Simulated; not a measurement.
# Electron–phonon scattering in Nb2AlC (P6_3/mmc), part 3 of 4

How good a conductor is Nb2AlC (P6_3/mmc) when only phonons scatter, and how much computing does the answer need?

DFT LDA, scalar-relativistic, plane waves, PAW; PAW set soft_1.

So far. Step 4 (Tight relaxation): The largest force is now 7.5e-5 eV/Å and the largest stress component 0.0058 GPa, small enough for phonons. Step 5 (Phonons by linear response: q 2×2×1, k 6×6×1): Among the solved wavevectors the lowest mode, translations apart, is 83.5 cm⁻¹, so these are real on this k mesh. The relaxed cell has a = 3.074, c = 13.744 Å (conventional setting).

**6. Resistivity: q 2×2×1, k 6×6×1, scattering 12×12×8**

A first run on coarse meshes.

Input file input.yaml:

```yaml
crystal:
  lattice:
    - [3.0742812555, 0.0, 0.0]
    - [-1.5371406278, 2.6624056657, 0.0]
    - [0.0, 0.0, 13.7442009242]
  atoms:
    - { symbol: Al, position: [0.3333333333, 0.6666666667, 0.75] }
    - { symbol: Al, position: [0.6666666667, 0.3333333333, 0.25] }
    - { symbol: Nb, position: [0.3333333333, 0.6666666667, 0.0892644242] }
    - { symbol: Nb, position: [0.6666666667, 0.3333333333, 0.5892644242] }
    - { symbol: Nb, position: [0.6666666667, 0.3333333333, 0.9107355758] }
    - { symbol: Nb, position: [0.3333333333, 0.6666666667, 0.4107355758] }
    - { symbol: C, position: [0.0, 0.0, 0.0] }
    - { symbol: C, position: [0.0, 0.0, 0.5] }
kpoints:
  mp_grid: { grid: [6, 6, 1] }
hamiltonian:
  xc: lda
  pseudopotentials: { kind: paw, paw: { folder: soft_1 }, xc_functional: pbe }
scf:
  occupations: { method: methfessel_paxton, width: 0.2 }
output:
  eigenvalues: true
phonons:
  method: dfpt
  qmesh: [2, 2, 1]
  temperatures: { t_max: 1000, t_step: 50 }
  qpath:
    path:
      - [[0.0, 0.0, 0.0], [0.5, 0.0, 0.0], [0.33333333, 0.33333333, 0.0], [0.0, 0.0, 0.0], [0.0, 0.0, 0.5], [0.5, 0.0, 0.5], [0.33333333, 0.33333333, 0.5], [0.0, 0.0, 0.5]]
      - [[0.5, 0.0, 0.5], [0.5, 0.0, 0.0]]
      - [[0.33333333, 0.33333333, 0.5], [0.33333333, 0.33333333, 0.0]]
    npoints: 10
  electrical_resistivity:
    mesh: [12, 12, 8]
    temperatures: [20.0, 50.0, 80.0, 100.0, 150.0, 200.0, 273.0, 300.0, 400.0, 500.0, 600.0, 800.0]
  superconductivity: { mesh: [12, 12, 8], eliashberg_equations: false }
  electron_occupations: "off"
```

Launch:

```sh
$ dft run input.yaml --threads 8 --pin off --max-ram 20480MiB --backend cpu --events-out ev --progress --plain --runs-dir out
```

Numbers of over 12 decimals in the logs are rounded to 6 here.

Log:

```text
[...]
Crystal: 8 atoms, lattice volume = 112.496 Å³
Basis set: ecut = 420 eV, 2193 PW (Γ), exchange–correlation on 48×48×192 points (8 copies of the dense FFT grid, shifted against one another)
Bands: 41, of which v1, the nominal top of the filled ones, is band 33 counted from 1 (32 counted from 0)
Symmetry: 24 space group operations
k-points: 7 of 36
[...]
SCF iter   1: F=—  HF=-19292.436981 eV  |F-HF|=—  |Δ(HF+E_count)|=         —  Δρ=1.09e-1  dr2=2.05e1  ethr=3.10e-3  ⟨swp⟩=5.6  Hψ=1169  notcnv=0
[...]
SCF iter  11: F=-19286.861667 eV  HF=-19286.861667 eV  |F-HF|=0.00e0  |Δ(HF+E_count)|=  3.64e-12  S|Δr|=    0.00e0  Δρ=3.41e-8  dr2=1.73e-12  ethr=1.00e-12  ⟨swp⟩=10.7  Hψ=1341  notcnv=0
SCF 1 converged in 11 iterations: F = -19286.861667 eV  dr2 = 1.73e-12
[...]
SCF iter   1: F=—  HF=-19292.436981 eV  |F-HF|=—  |Δ(HF+E_count)|=         —  Δρ=1.09e-1  dr2=2.05e1  ethr=3.10e-3  ⟨swp⟩=5.6  Hψ=1169  notcnv=0
[...]
SCF iter  11: F=-19286.861667 eV  HF=-19286.861667 eV  |F-HF|=0.00e0  |Δ(HF+E_count)|=  3.64e-12  S|Δr|=    0.00e0  Δρ=3.44e-8  dr2=1.85e-12  ethr=1.00e-12  ⟨swp⟩=2.9  Hψ=565  notcnv=0
SCF 2 converged in 11 iterations: F = -19286.861667 eV  dr2 = 1.85e-12
[...]
SCF converged after 11 iterations
[...]
Free energy (F): -19286.861667 eV
[...]
Internal energy: -19286.855372 eV  (E = F + TS)
E sigma→0 (E₀):  -19286.860093 eV
Entropy (-TS):   -0.006295 eV (-0.787 meV/atom)
Fermi energy:    15.064283 eV
[...]
--- Band table (eV; the first three rows and the last of 7) ---
  k-point 0: bands = [... 29 lower, 14.1586, 14.7261, 14.7261, 14.7564, 14.7564, 16.1904, 16.1904, 16.3025, ... 4 higher]
  k-point 1: bands = [... 29 lower, 13.7277, 13.9113, 14.7540, 14.9184, 15.2769, 15.3458, 15.9410, 16.0143, ... 4 higher]
  k-point 2: bands = [... 29 lower, 13.4796, 13.6204, 13.7761, 15.9217, 16.1952, 16.2621, 16.4593, 16.6990, ... 4 higher]
  k-point 6: bands = [... 29 lower, 13.1741, 13.4791, 13.4791, 13.6303, 14.6795, 16.3226, 16.3226, 16.9467, ... 4 higher]
[...]
ASR residual: 1.522e-5 → 0.000e0 eV/Å²; symmetrization residual: 1.605e-7 eV/Å²
[...]
--- Phonons (arbitrary-q DFPT): 2 irreducible q on the 2×2×1 mesh ---
[...]
interpolated dispersion: 93 rows × 24 modes
[...]
--- Electrical resistivity: potentials and phonons of a 2×2×1 supercell ---
  scattering by harmonic phonons alone, with no dipole-dipole term; scattering by other electrons, impurities, surfaces and spin disorder is left out, and so is spin–orbit coupling
  the resistivity is that of a variational response, whose dependence on the energy is improved iteratively
  at the Fermi level of each mesh (of a tensor a third of its trace):
           mesh   spin    states/(eV spin)  plasma energy (eV)         λ      λ_tr    ħω_log (meV)
        12×12×8                     1.9189              4.6372    0.3746    0.3716          27.890
          6×6×4                     1.4750              4.0740    0.2702    0.2794          28.706
  resistivity on the deck's mesh, µΩ·cm:
     T (K)       trace/3  mesh converged            xx            yy            zz    lowest order   relaxation time
     20.00     3.9299e-3              no     1.0462e-3     1.0462e-3     9.6973e-3       1.2009e-2         4.7253e-3
     50.00     3.9314e-1              no     1.7576e-1     1.7576e-1     8.2792e-1       6.5058e-1         3.9774e-1
     80.00      2.1500e0              no      1.0004e0      1.0004e0      4.4491e0        2.7597e0          2.1616e0
    100.00      3.9434e0              no      1.8482e0      1.8482e0      8.1339e0        4.6261e0          3.9653e0
    150.00      9.1650e0              no      4.3297e0      4.3297e0      1.8836e1        9.7484e0          9.2262e0
    200.00      1.4589e1              no      6.9317e0      6.9317e0      2.9903e1        1.5045e1          1.4680e1
    273.00      2.2521e1              no      1.0744e1      1.0744e1      4.6076e1        2.2849e1          2.2626e1
    300.00      2.5439e1              no      1.2135e1      1.2135e1      5.2045e1        2.5732e1          2.5541e1
    400.00      3.6096e1              no      1.7133e1      1.7133e1      7.4021e1        3.6324e1          3.6181e1
    500.00      4.6485e1              no      2.1893e1      2.1893e1      9.5670e1        4.6739e1          4.6548e1
    600.00      5.6587e1              no      2.6473e1      2.6473e1      1.1682e2        5.6937e1          5.6633e1
    800.00      7.5838e1              no      3.5344e1      3.5344e1      1.5682e2        7.6517e1          7.5857e1
  mean free path at 20 K (of a tensor a third of its trace): 166238 nm by what each carries, 76451 by the Fermi surface alone
  Hall coefficient in a weak field at 20 K (a third of the trace): (none: it, or that of a finer mesh, parts from a neighbouring mesh's by over half of the finer one's) (as a tensor it moves by 98.7 % between the two finest meshes); by each state's relaxation time: -4.490e-10 m³/C; by a constant relaxation time: -2.859e-10 m³/C
[...]
the resistivity times a path that all electrons share, by the Fermi surface of the deck's mesh alone (a third of the trace): 1.875e-15 Ω·m²
  not converged in the mesh (λ; λ_tr; the resistivity at 20 K by 51.79 %; the resistivity at 50 K by 55.90 %; the resistivity at 80 K by 55.56 %; the resistivity at 100 K by 55.27 %; the resistivity at 150 K by 54.60 %; the resistivity at 200 K by 54.08 %; the resistivity at 273 K by 53.68 %; the resistivity at 300 K by 53.61 %; the resistivity at 400 K by 53.52 %; the resistivity at 500 K by 53.49 %; the resistivity [...]
  vibrations of 4 cells: unjudged by the run; compare a larger repeat
  the changes of the potential over all sites missed a rigid shift's by 0.00 % (the site terms' by 0.06 %)
  between the force constants' wavevectors the phonons are obtained by Fourier interpolation alone: phonons.electron_occupations is off
--- Superconductivity: potentials and phonons of a 2×2×1 supercell ---
  pairing by harmonic phonons, in the closed forms alone; spin fluctuations are left out, and so is spin–orbit coupling
           mesh         λ    ħω_log (meV)  μ* declared at (meV)
        12×12×8    0.3746          27.890               38.953
          6×6×4    0.2702          28.706               37.874
  λ by the species' shares of the modes' patterns: Al 0.0828, Nb 0.2342, C 0.0576
  transition temperature on the deck's mesh (K), isotropic and anisotropic, restricted to the Fermi surface (FSR) and over the full bandwidth (FBW), and the last with the density of states resolved in a narrower window:
        μ*   McMillan   Allen–Dynes      iso. FSR      iso. FBW    aniso. FSR    aniso. FBW  narrow window
      0.08      1.519         1.545             -             -             -             -              -
      0.10      0.914         0.928             -             -             -             -              -
      0.12      0.493         0.500             -             -             -             -              -
      0.13      0.343         0.348             -             -             -             -              -
      0.14      0.228         0.231             -             -             -             -              -
      0.16      0.086         0.087             -             -             -             -              -
      0.20      0.004         0.004             -             -             -             -              -
  not judged without the Eliashberg equations: between neighbouring meshes, the two finest first, λ moves by 27.86 %
  vibrations of 4 cells: unjudged by the run; compare a larger repeat
[...]
```

The job ended after 68 s (8 threads of Arm Neoverse V2, shared host; peak memory 1.9 GiB).

This step gave:

* resistivity at 300 K: 25.44 μΩ cm, mean of the axes
* coupling constant λ: 0.3746
* density of states at the Fermi level: 1.919 states/eV a spin and cell
* log mean phonon energy ħω_log: 27.89 meV
* transport coupling constant λ_tr: 0.3827, 0.3827, 0.3493 (xx, yy, zz)
* Drude plasma energy: 5.389, 5.389, 2.535 eV (xx, yy, zz)
* resistivity times mean free path: 10.05, 10.05, 36.17 × 10⁻¹⁶ Ω m² (xx, yy, zz)
* second-moment phonon energy ħω₂: 38.95 meV

Some points of the scattering mesh along the symmetry lines, up to three branches each (those of largest λ), at most 39 rows; the frequencies are those of the scattering step, which can differ from the solved and plainly interpolated ones; single rows converge slowly. Mode couplings:

```
    q1      q2     q3  branch  ħω (meV)     λ_q  half width (meV)
0.3333  0.3333      0       1      19.8  0.0366            0.0866
0.3333  0.3333      0       2      19.8  0.0366            0.0866
0.3333  0.3333      0       5     26.89  0.0311             0.136
     0       0  0.375       3      7.36  0.0706             0.023
     0       0  0.375      15     33.07   0.297              1.96
     0       0  0.375      16     35.58   0.342              2.61
0.4167  0.1667    0.5       1     19.53  0.0187            0.0431
0.4167  0.1667    0.5       2     19.53  0.0187            0.0431
0.4167  0.1667    0.5       7     27.14  0.0145            0.0644
   0.5       0  0.375       4      21.5  0.0208             0.058
   0.5       0  0.375       5     24.17   0.037              0.13
   0.5       0  0.375       6     24.58  0.0253            0.0923
0.3333  0.3333      0       1      19.8  0.0366            0.0866
0.3333  0.3333      0       2      19.8  0.0366            0.0866
0.3333  0.3333      0       5     26.89  0.0311             0.136
```

By its own test the run is not converged in the mesh. λ = 0.375 and 25.4 μΩ cm at 300 K. The run's own test puts 54 % between its two finest meshes on the component of the resistivity at 300 K that moves most, so it is not converged. By the run's own test λ moves by 28 % between its two finest scattering meshes.

**7. Coupling and resistivity: q 3×3×1, k 9×9×2, scattering 12×12×8**

The next rung changes the q mesh, which sets the reach of the force constants and couplings; the k mesh of the density and its response; the phonon self-energy between the q points, now taken in.

input.yaml: that of step 6 with these lines changed.

```diff
@@ -15,3 +15,3 @@
 kpoints:
-  mp_grid: { grid: [6, 6, 1] }
+  mp_grid: { grid: [9, 9, 2] }
 hamiltonian:
@@ -25,3 +25,3 @@
   method: dfpt
-  qmesh: [2, 2, 1]
+  qmesh: [3, 3, 1]
   temperatures: { t_max: 1000, t_step: 50 }
@@ -36,3 +36,2 @@
     temperatures: [20.0, 50.0, 80.0, 100.0, 150.0, 200.0, 273.0, 300.0, 400.0, 500.0, 600.0, 800.0]
-  superconductivity: { mesh: [12, 12, 8], eliashberg_equations: false }
-  electron_occupations: "off"
+  superconductivity: { mesh: [12, 12, 8] }
```

Log:

```text
[...]
Crystal: 8 atoms, lattice volume = 112.496 Å³
Basis set: ecut = 420 eV, 2193 PW (Γ), exchange–correlation on 48×48×192 points (8 copies of the dense FFT grid, shifted against one another)
Bands: 41, of which v1, the nominal top of the filled ones, is band 33 counted from 1 (32 counted from 0)
Symmetry: 24 space group operations
k-points: 24 of 162
[...]
gaps at the Fermi level over the full bandwidth under μ* = 0.1, 0.297 K: 0.058 to 0.221 meV
[...]
not converged in the mesh (λ, the transition temperature): between neighbouring meshes, the two finest first, λ moves by 34.70 % and the anisotropic transition temperature over the full bandwidth at μ* = 0.13 by (not known); converged means that the two finest part by at most 2.00 % and 5.00 %
  vibrations of 9 cells: unjudged by the run; compare a larger repeat
[...]
[key lines of the parts left out:]
SCF converged after 11 iterations
Free energy (F): -19286.837205 eV
Fermi energy:    15.129956 eV
```

Wall time 12 min (8 threads); peak memory 8.1 GiB.

Numbers from this step:

| Quantity | Value |
| --- | --- |
| zero-point energy | 0.4886 eV/cell |
| highest frequency, solved or plainly interpolated | 676.7 cm⁻¹ |
| Debye temperature (second moment) | 708 K |
| resistivity at 300 K | 26.11 μΩ cm, mean of the axes |
| coupling constant λ | 0.4022 |
| density of states at the Fermi level | 2.069 states/eV a spin and cell |
| log mean phonon energy ħω_log | 26.2 meV |
| transport coupling constant λ_tr | 0.414, 0.414, 0.3776 (xx, yy, zz) |
| Drude plasma energy | 5.407, 5.407, 2.537 eV (xx, yy, zz) |
| resistivity times mean free path | 10.11, 10.11, 35.24 × 10⁻¹⁶ Ω m² (xx, yy, zz) |
| second-moment phonon energy ħω₂ | 37.97 meV |

By its own test the run is not converged in the mesh. λ = 0.402 and 26.1 μΩ cm at 300 K, against 0.375 and 25.4 in the run with q 2×2×1, k 6×6×1, scattering 12×12×8 (+7.4 % and +2.6 %). The run's own test puts 55 % between its two finest meshes on the component of the resistivity at 300 K that moves most, more than that change; on the next coarser mesh the mean ρ changes by -0.4 % between the two runs, against +2.6 % on the finest. By the run's own test λ moves by 35 % between its two finest scattering meshes.

**8. Electron–phonon run: scattering mesh 24×24×8**

The next rung changes the scattering mesh, which samples the Fermi surface.

input.yaml: that of step 7 with these lines changed.

```diff
@@ -34,4 +34,4 @@
   electrical_resistivity:
-    mesh: [12, 12, 8]
+    mesh: [24, 24, 8]
     temperatures: [20.0, 50.0, 80.0, 100.0, 150.0, 200.0, 273.0, 300.0, 400.0, 500.0, 600.0, 800.0]
-  superconductivity: { mesh: [12, 12, 8] }
+  superconductivity: { mesh: [24, 24, 8] }
```

Log:

```text
[...]
Crystal: 8 atoms, lattice volume = 112.496 Å³
Basis set: ecut = 420 eV, 2193 PW (Γ), exchange–correlation on 48×48×192 points (8 copies of the dense FFT grid, shifted against one another)
Bands: 41, of which v1, the nominal top of the filled ones, is band 33 counted from 1 (32 counted from 0)
Symmetry: 24 space group operations
k-points: 24 of 162
[...]
0.14      0.091         0.092    none_found    none_found    none_found    none_found     none_found
      0.16      0.025         0.026    none_found    none_found    none_found    none_found     none_found
      0.20      0.000         0.000    none_found    none_found    none_found    none_found     none_found
  none_found: no transition down to 0.1 K
[...]
vibrations of 9 cells: unjudged by the run; compare a larger repeat
[...]
[key lines of the parts left out:]
SCF converged after 11 iterations
Free energy (F): -19286.837205 eV
Fermi energy:    15.129956 eV
```

The job ended after 15 min (8 threads; peak memory 8.1 GiB).

This step gave:

- resistivity at 300 K: 25.99 μΩ cm, mean of the axes
- coupling constant λ: 0.3459
- density of states at the Fermi level: 1.779 states/eV a spin and cell
- log mean phonon energy ħω_log: 26.88 meV
- transport coupling constant λ_tr: 0.3591, 0.3591, 0.335 (xx, yy, zz)
- Drude plasma energy: 5.474, 5.474, 2.475 eV (xx, yy, zz)
- resistivity times mean free path: 9.78, 9.78, 37.51 × 10⁻¹⁶ Ω m² (xx, yy, zz)
- second-moment phonon energy ħω₂: 38.78 meV

By its own test the run is not converged in the mesh. λ = 0.346 and 26.0 μΩ cm at 300 K, against 0.402 and 26.1 in the run with q 3×3×1, k 9×9×2, scattering 12×12×8 (-14.0 % and -0.5 %). By the run's own test λ moves by 17 % between its two finest scattering meshes.

(Part 3 of 4 ends here.)

[Logs are printed without paths, hosts, clocks, repeated set-up lines and the standing remarks that a program may print on its own settings, such as how far it seeks lower states.]

[Hosts, paths, dates, database ids (printed as entryN), source tags and the programs' standing remarks are cut or masked in the printed files.]
